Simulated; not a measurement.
**Lattice dynamics of ZrSe2 (P-3m1)**

Task: relax ZrSe2 (P-3m1), then find its harmonic phonons.

Calculated with an electronic-structure code; DFT PBEsol, scalar-relativistic, plane waves, PAW.

The experiments to compare with:

“Stress-Tuned Optical Transitions in Layered 1T-MX2 (M= Hf, Zr, Sn; X= S, Se) Crystals” (2022, arxiv:2210.12074) quotes from earlier work for ZrSe2, 1T octahedral layered (bulk crystal): band gap (fundamental indirect gap, quoted from earlier experiment) 1.2 eV [Literature value; other experiments cited in the same table give 1.10 and 1.18 eV.].

“Near room-temperature intrinsic exchange bias in an Fe intercalated ZrSe2 spin glass” (2023, arxiv:2307.05595) reports for ZrSe2, 1T (CdI2 type), by Raman, 532 nm excitation (pristine crystal): Raman mode (Eg, in-plane) 147 cm⁻¹; Raman mode (A1g, out-of-plane) 194 cm⁻¹.

This is a report of a sequence of runs, with most program output left out.

The database entry behind the starting cell differs from later determinations by our own check (c about 0.8 % long), so it need not match the best structure at ambient conditions.

## Step 1: Set-up

It takes space group P-3m1 (No. 164, trigonal). Conventional cell: a = 3.798 Å, b = 3.798 Å, c = 6.192 Å, α = 90.00°, β = 90.00°, γ = 120.00°. Nearest to Zr lie 6 Se at 2.68 Å. Nearest to Se lie 3 Zr at 2.68 Å. Farther neighbours and most contacts between anions are not listed.

## Step 2: Bringing the structure to rest

Harmonic phonons are second derivatives at a point where the forces vanish, and they are wanted at zero stress, so atoms and cell are relaxed first.

input.yaml reads:

```yaml
crystal:
  lattice:
    - [3.798, 0.0, 0.0]
    - [-1.899, 3.2891644836, 0.0]
    - [0.0, 0.0, 6.192]
  atoms:
    - { symbol: Zr, position: [0.0, 0.0, 0.0] }
    - { symbol: Se, position: [0.3333333333, 0.6666666667, 0.25] }
    - { symbol: Se, position: [0.6666666667, 0.3333333333, 0.75] }
kpoints:
  mp_grid: { grid: [12, 12, 6] }
hamiltonian:
  xc: pbesol
scf:
  occupations: { method: gaussian, width: 0.02 }
output:
  forces: true
  stress: true
  eigenvalues: true
relax:
  adjacent_minimum: "off"
  f_tol: 0.005
  max_steps: 80
  cell: { stress_tol: 0.05 }
```

Started as:

```console
> dft run input.yaml --threads 4 --pin off --max-ram 14336MiB --backend cpu --events-out ev --progress --plain --runs-dir out
```

Run time: 16 s. Hardware: 4 threads of Arm Neoverse V2, shared host; peak memory 0.52 GiB.

Step by step:

```tsv
step	energy less that of the first step (eV)	largest force component (eV/Å)	pressure (GPa)	volume (Å³)
1	0.0000	0.0866	-1.23	77.35
2	0.0290	0.4378	0.11	70.58
3	-0.0192	0.1597	0.93	73.79
4	-0.0220	0.0080	-0.04	73.99
5	-0.0221	0.0004	0.00	73.96
6*	-0.0217	0.0003	0.00	73.96
```

Relaxation steps marked * repeat the geometry before them on a plane-wave basis chosen anew for their cell, so energy and pressure can jump there. Relaxation step 2 was tried and not accepted.

Forces are held to the 12 operations that the run works with; a distortion that breaks them can't arise in this run.

```tsv
conventional cell, symmetrised	before	after	change
a (Å)	3.798	3.729	-1.8 %
b (Å)	3.798	3.729	-1.8 %
c (Å)	6.192	6.141	-0.8 %
volume (Å³/atom)	25.78	24.65	-4.4 %
```

The atoms that moved most (Å, as changes of fractional coordinates times the final cell):

```tsv
atom	dx	dy	dz	length
Se2	0.000	0.000	0.052	0.052
Se3	0.000	0.000	-0.052	0.052
```

The relaxed structure:

```
Zr Se
1.0
     3.72927    0.00000    0.00000
    -1.86463    3.22964    0.00000
     0.00000    0.00000    6.14094
Zr Se
1 2
Direct
  0.00000 0.00000 0.00000
  0.33333 0.66667 0.25852
  0.66667 0.33333 0.74148
```

Numbers from this step:

```
pressure           : -0.004870 GPa
volume per atom    : 24.65 Å³
gap on the k-mesh  : 0.08992 eV
direct gap on mesh : 1.017 eV
```

In this step the volume went from 25.78 to 24.65 Å³/atom.

## Step 3: Tight relaxation

Phonons need a cell at rest on their own settings, so the relaxation is repeated with tight tolerances on forces and stress on the k mesh and occupations of the first response run.

input.yaml, the sections that differ from step 2:

```yaml
crystal:
  lattice:
    - [3.7292650385, 0.0, 0.0]
    - [-1.8646325192, 3.2296382608, 0.0]
    - [0.0, 0.0, 6.1409361975]
  atoms:
    - { symbol: Zr, position: [0.0, 0.0, 0.0] }
    - { symbol: Se, position: [0.3333333333, 0.6666666667, 0.2585222762] }
    - { symbol: Se, position: [0.6666666667, 0.3333333333, 0.7414777238] }
relax:
  adjacent_minimum: "off"
  f_tol: 0.001
  max_steps: 60
  cell: { stress_tol: 0.01 }
# kpoints, hamiltonian, scf, output: as in step 2
```

Run time: 7.2 s. Hardware: 4 threads; peak memory 0.51 GiB.

Little changed from the start: no atom moved by 0.005 Å and no cell edge by 0.1 %.

Numbers from this step:

```
pressure          : 0.001956 GPa
gap on the k-mesh : 0.08997 eV
```

The largest force component left is 0.52 meV/Å and the pressure is 0.002 GPa, within the tolerances set. The cell now holds 24.65 Å³/atom.

## Step 4: Linear response at the zone centre

The zone centre is the only wavevector solved here; it holds the modes that light can see, as far as symmetry allows. No field response is asked.

input.yaml, the sections that differ from step 3:

```yaml
crystal:
  lattice:
    - [3.7292439889, 0.0, 0.0]
    - [-1.8646219944, 3.2296200313, 0.0]
    - [0.0, 0.0, 6.139606515]
  atoms:
    - { symbol: Zr, position: [0.0, 0.0, 0.0] }
    - { symbol: Se, position: [0.3333333333, 0.6666666667, 0.2585630413] }
    - { symbol: Se, position: [0.6666666667, 0.3333333333, 0.7414369587] }
output:
  eigenvalues: true
phonons:
  method: dfpt
# kpoints, hamiltonian, scf: as in step 3
# relax: removed
```

Wall time 52 s (4 threads); peak memory 1.8 GiB.

Numbers from this step:

```yaml
sum_rule_residual_before_enforcement: 3.10e-5 eV/Å²
point_group: -3m
highest_optical_mode_at_the_zone_centre_no_lo_to_term: 246.6 cm⁻¹
lowest_optical_zone_centre_mode: 106.6 cm⁻¹
```

Without the LO-TO term. Patterns of degenerate modes are one choice out of their space. Modes at Γ, with each element's share of the kinetic energy:

```tsv
mode	frequency (cm⁻¹)	symmetry	Zr %	Se %
1	0.0	acoustic	37	63
2	0.0	acoustic	37	63
3	0.0	acoustic	37	63
4	106.6	Eu	63	37
5	106.6	Eu	63	37
6	144.0	Eg	0	100
7	144.0	Eg	0	100
8	189.8	A1g	0	100
9	246.6	A2u	63	37
```

Displacements in mode 5 (106.6 cm⁻¹), the largest set to 1:
```
Zr1  0.00  1.00  0.00
Se2  0.00 -0.58  0.00
Se3  0.00 -0.58  0.00
```

Displacements in mode 9 (246.6 cm⁻¹), the largest set to 1:
```
Zr1  0.00  0.00  1.00
Se2  0.00  0.00 -0.58
Se3  0.00  0.00 -0.58
```

Before it was imposed, the acoustic sum rule was missed by 3.1e-5 eV/Å². Small misses are needed for a sound result but don't prove that mesh and cutoff are converged. The lowest optical mode is real, 107 cm⁻¹.

## Step 5: What came out

```json
{"space group after relaxation (within 0.01 Å)": "P-3m1", "volume per atom": "24.6 Å³", "gap on the k-mesh": "0.0900 eV", "highest optical mode at the zone centre (no LO-TO term)": "247 cm⁻¹", "lowest optical zone-centre mode": "107 cm⁻¹", "imaginary modes at Γ (the only wavevector solved)": "none"}
```

In words: The structure is stable against zone-centre distortions, since no mode there is imaginary; other wavevectors were not solved, so zone-boundary instabilities are untested. Without the field, the optical modes at Γ span 107 to 247 cm⁻¹. No dispersion was computed. These are harmonic frequencies at zero temperature: anharmonic shifts, linewidths and thermal expansion are left out.

Calculation against experiment:

| quantity | measured | PBEsol, PAW |
| --- | --- | --- |
| band gap (gap on the k-mesh) (eV) | 1.2 | 0.09 (-1.11 eV) |
| Raman mode, Eg, in-plane (cm⁻¹) | 147 | 144 (-2.0 %) |
| Raman mode, A1g, out-of-plane (cm⁻¹) | 194 | 190 (-2.2 %) |

Measured values from arxiv:2210.12074 (2022) and arxiv:2307.05595 (2023).

How well it matches: The band gap is off by -1.11 eV. Local and semilocal functionals usually give gaps below the measured ones. The computed gap is read on a k-mesh, which can miss the band edges. Zero-point and thermal motion shift the measured gap. The Raman mode is off by -2.0 %: good agreement. The Raman mode is off by -2.2 %: good agreement. The grades are ours: good and fair within 3 and 7 % for the Raman mode. Zero-point motion and thermal expansion are not in the computed Raman mode.

[Logs are printed without paths, hosts, clocks, repeated set-up lines and the standing remarks that a program may print on its own settings, such as how far it seeks lower states.]

[Hosts, paths, dates, database ids (printed as entryN), source tags and the programs' standing remarks are cut or masked in the printed files.]
